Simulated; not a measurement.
# Angle-resolved view of monolayer CrClO, part 5 of 5

How far below the vacuum do the levels of monolayer CrClO lie, and where along the normal do they sit?

DFT, LDA+U, plane-wave PAW, default files, scalar-relativistic (the session's first sound run).

So far, ionisation potential, upper face (eV): step 3 (relaxation, LDA+U) 6.77; step 4 (layer-resolved bands, DOS and potential, LDA+U) 6.77; step 6 (with PBEsol, PBEsol+U) 6.64.

## 7. Maps in the surface zone

This step: DFT, LDA+U, plane-wave PAW, default files, scalar-relativistic.

Analysers record intensity over the zone at fixed energy, so the same weights are taken on a square grid of wave vectors.

File input.yaml:

```yaml
crystal:
  lattice:
    - [3.1314080217, 0.0, 0.0]
    - [0.0, 3.800888342, 0.0]
    - [0.0, 0.0, 20.0669588384]
  atoms:
    - { symbol: Cl, position: [0.5, 0.0, 0.6251099261] }
    - { symbol: Cr, position: [0.0, 0.0, 0.5416391608], spin: 3.0 }
    - { symbol: O, position: [0.0, 0.5, 0.5204936931] }
    - { symbol: O, position: [0.5, 0.0, 0.4795063069] }
    - { symbol: Cr, position: [0.5, 0.5, 0.4583608392], spin: 3.0 }
    - { symbol: Cl, position: [0.0, 0.5, 0.3748900739] }
magnetization:
  spin_polarized: true
kpoints:
  mp_grid: { grid: [8, 8, 1] }
scf:
  occupations: { method: fermi_dirac, width: 0.02 }
  n_extra_bands: 8
hamiltonian:
  xc: lda
  pseudopotentials: { kind: paw }
  hubbard: [{ species: Cr, l: d, u_eff: 3.7 }]
output:
  forces: true
  write_potential: true
  volumetric_format: []
  eigenstates:
    kpoints:
      - [0.3914792, 0.2613803, 0.0]
      - [0.4523312, 0.2613803, 0.0]
      - [-0.4868167, 0.2613803, 0.0]
      - [-0.4259646, 0.2613803, 0.0]
      - [-0.3651125, 0.2613803, 0.0]
      - [-0.3042604, 0.2613803, 0.0]
      # [... 113 more points ...]
      - [-0.0608521, 0.0, 0.0]
      - [0.0, 0.0, 0.0]
    e_range: [-3.0, 1.5]
    unfold:
      supercell_matrix: [[1, 0, 0], [0, 1, 0], [0, 0, 1]]
      layers:
        axis: 3
        edges: [0.175557, 0.437935, 0.562065, 0.563045, 0.824442]
```

Run with:

```sh
dft run input.yaml --threads 4 --pin off --max-ram 12288MiB --backend cpu --events-out ev --progress --plain --runs-dir out
```

Numbers of over 12 decimals in the logs are rounded to 6 here.

The log of the run:

```text
[...]
Crystal: 6 atoms, lattice volume = 238.840 Å³
Basis set: ecut = 420 eV, 4661 PW (Γ)
Bands: 35, of which v1, the nominal top of the filled ones, is band 27 counted from 1 (26 counted from 0)
Symmetry: 8 space group operations
[...]
k-points: 25 of 64
[...]
Starting moments: Σ|m| = 6 μB on 2 of 6 sites
[...]
SCF iter   1: F=—  HF=-9849.258306 eV  |F-HF|=—  |Δ(HF+E_count)|=         —  Δρ=6.51e-2 (↑6.51e-2 ↓4.87e-2)  dr2=2.88e1  dr2_m=8.48e-1  M=6.000 μB ∫|m|=6.277 μB  β_m=0.30  ethr=3.10e-3  ⟨swp⟩=10.2  Hψ=9061  notcnv=0
[...]
SCF iter  14: F=-9844.187546 eV  HF=-9844.187546 eV  |F-HF|=1.64e-11  |Δ(HF+E_count)|=   1.79e-9  Δρ=1.51e-7 (↑1.43e-7 ↓1.51e-7)  dr2=7.46e-11  dr2_m=2.20e-11  M=6.000 μB ∫|m|=6.428 μB  ethr=8.83e-12  ⟨swp⟩=6.0  Hψ=10269  notcnv=0
SCF 1 converged in 14 iterations: F = -9844.187546 eV  dr2 = 7.46e-11
[...]
SCF converged after 14 iterations
[...]
Magnetization: 6.0000 μB (30.0000 up, 24.0000 down)
Absolute magnetization: 6.4269 μB (∫|ρ↑−ρ↓|, with the PAW one-centre terms)
[...]
Per-site moments (μB) at R_I (Å): [(-0.022488, 0.945792), (2.442749, 0.803236), (-0.042524, 0.803236), (-0.042524, 0.803236), (2.442749, 0.803236), (-0.022488, 0.945792)]
Free energy (F): -9844.187546 eV
[...]
Internal energy: -9844.187546 eV  (E = F + TS)
E sigma→0 (E₀):  -9844.187546 eV
Fermi energy:    -0.797139 eV
[...]
--- Forces (eV/Å), atoms counted from 1 ---
  atom   1  Cl     0.00000000     0.00000000     0.09765102
  atom   2  Cr     0.00000000     0.00000000     0.04082031
  atom   3  O      0.00000000     0.00000000     0.00217994
  atom   4  O      0.00000000    -0.00000000    -0.00217994
  atom   5  Cr     0.00000000    -0.00000000    -0.04082031
  atom   6  Cl     0.00000000    -0.00000000    -0.09765102
  max |Σ_I F_I| component: 1.39e-17 eV/Å
--- Band table (eV; the first three rows and the last of 50) ---
  k-point 0 ↑: bands = [... 23 lower, -3.8871, -3.8306, -3.6835, -2.9653, -2.8869, -2.0789, -1.5935, 0.1974, ... 4 higher]
  k-point 1 ↑: bands = [... 23 lower, -3.9740, -3.7559, -3.4694, -2.8793, -2.7734, -2.3676, -1.8840, 0.4169, ... 4 higher]
  k-point 2 ↑: bands = [... 23 lower, -4.0293, -3.5747, -3.1064, -2.6812, -2.6618, -2.6606, -2.2955, 0.7751, ... 4 higher]
  k-point 24 ↓: bands = [... 23 lower, -3.7108, 1.8482, 1.8482, 2.1928, 2.1928, 2.5987, 2.5987, 2.9776, ... 4 higher]
Occupation matrices written to <dir>
```

The job ended after 23 s (4 threads of Intel Xeon Platinum 8488C (Sapphire Rapids), shared host; peak memory 1.6 GiB; 89 s of CPU time).

Numbers from this step:

* free energy: -9844.1875 eV
* Fermi energy: -0.7971 eV
* absolute magnetization: 6.427 μB
* site moments: -0.02249, 2.443, -0.04252, -0.04252, 2.443, -0.02249 μB
* gap on the k-mesh: 1.611 eV
* ionisation potential, upper face: 6.772 eV
* upper vacuum level less the lowest empty level (Kohn–Sham affinity): 5.161 eV
* ionisation potential, lower face: 6.772 eV

A(k, E = -0.30 eV), top over kx and ky. Zero: valence-band maximum; centre [0, 0, 0]; axes [1, 0, 0], [0, 1, 0].

Ten even steps from '_' (0.04 eV⁻¹) to '@' (1.06 eV⁻¹):
```
__________________________________________
__________________________________________
__________________________________________
__________________________________________
________________..______..________________
__________________________________________
__________________________________________
__________________________________________
______________..::--==--::..______________
............==%%==::::::==%%==............
::....::::==@@++--::::::--++@@==::::....::
............==%%==::::::==%%==............
______________..::--==--::..______________
__________________________________________
__________________________________________
__________________________________________
________________..______..________________
__________________________________________
__________________________________________
__________________________________________
__________________________________________
```
Columns: kx (Å⁻¹) from -1.22 to 1.22; rows upwards: ky (Å⁻¹) from -1.22 to 1.22.

A(k, E = -0.80 eV), top over kx and ky. Zero: valence-band maximum; centre [0, 0, 0]; axes [1, 0, 0], [0, 1, 0].

Ten even steps from '_' (0.21 eV⁻¹) to '@' (2.06 eV⁻¹):
```
::::--::..::..................::..::--::::
..::--::..::..................::..::--::..
--------::--::..__::--::__..::--::--------
------------::______::______::------------
------------::____..::..____::------------
::----::..::..::::::..::::::..::..::----::
..::::::......__..........__......::::::..
--====--::----====::..::====----::--====--
@@@@@@@@@@%%**++++------++++**%%@@@@@@@@@@
====--++--....::..______..::....--++--====
::::..--..____..__________..____..--..::::
====--++--....::..______..::....--++--====
@@@@@@@@@@%%**++++------++++**%%@@@@@@@@@@
--====--::----====::..::====----::--====--
..::::::......__..........__......::::::..
::----::..::..::::::..::::::..::..::----::
------------::____..::..____::------------
------------::______::______::------------
--------::--::..__::--::__..::--::--------
..::--::..::..................::..::--::..
::::--::..::..................::..::--::::
```
Columns: kx (Å⁻¹) from -1.22 to 1.22; rows upwards: ky (Å⁻¹) from -1.22 to 1.22.

Levels are drawn here with a half width of 0.1 eV, so heights of A(k,E) don't compare between steps with other widths.

In the map at -0.30 eV the intensity peaks 0.49 Å⁻¹ from the map's centre (the map runs past the first zone), and 6 % of the points pass 30 % of that peak; the grid step of 0.12 Å⁻¹ is coarse against sharp contours.

## 8. Results

```
ionisation potential                                                          : 6.77 eV
electron affinity (Kohn–Sham)                                                 : 5.18 eV
Cr 3d centre of the filled part above −10 eV, from the plotted curve, layer 3 : -3.34 eV
```

What this shows: The valence top of monolayer CrClO lies 6.77 eV below the vacuum and the lowest empty level 5.18 eV. The scalar-relativistic gap is 0.16 eV wider than in the crystal as given, the usual direction, since the bands that disperse along the stacking narrow in few sheets; relaxation of the sheet may add to it. At 21.2 eV the valence spectrum has its highest listed peaks within 10.8 eV at 0.9 eV (Cl 3p), 1.9 eV (Cl 3p), 2.8 eV (Cl 3p), 4.1 eV (mixed, Cl 3p leading) and 4.7 eV (mixed, O 2p leading). At 1486.7 eV the valence spectrum has its highest listed peaks within 13 eV at 0.9 eV (Cl 3p), 1.9 eV (Cl 3p), 2.8 eV (Cl 3p) and 4.0 eV (Cl 3p), and the deeper Cl 3s line at 14.5 eV is higher still. The shell named is the one with most of the intensity, cross sections included, not always the one with most states there. The Cl 3p share drops to 5 % at 40.8 eV: its radial node makes the dipole matrix element pass through a Cooper minimum near there. In the main run, from 1486.7 eV towards hard X-rays the Cl 3s share grows by 29 points, as its cross section falls more slowly with photon energy than those of the shells it gains on. With PBEsol, the ionisation potential moves from 6.77 to 6.64 eV. The state is magnetic, reached from one typed start. The structure comes from a computed Materials Project entry, not from a measurement. Where the k-mesh misses a band edge that the path finds, ionisation potential and affinity are moved to the path's edges (steps: bands and pbesol). The metal moments are parallel here, while many such compounds order antiferromagnetically, which changes gaps and band edges. The affinity uses the Kohn–Sham gap, which is too small, so the true affinity is lower and the true ionisation potential usually higher.

[Logs are printed without paths, hosts, clocks, repeated set-up lines and the standing remarks that a program may print on its own settings, such as how far it seeks lower states.]

[Hosts, paths, dates, database ids (printed as entryN), source tags and the programs' standing remarks are cut or masked in the printed files.]

[Maps of the electrostatic potential energy from the program leave out the sawtooth potential of an applied field or a dipole correction, so their vacuum need not be flat; work functions include it.]
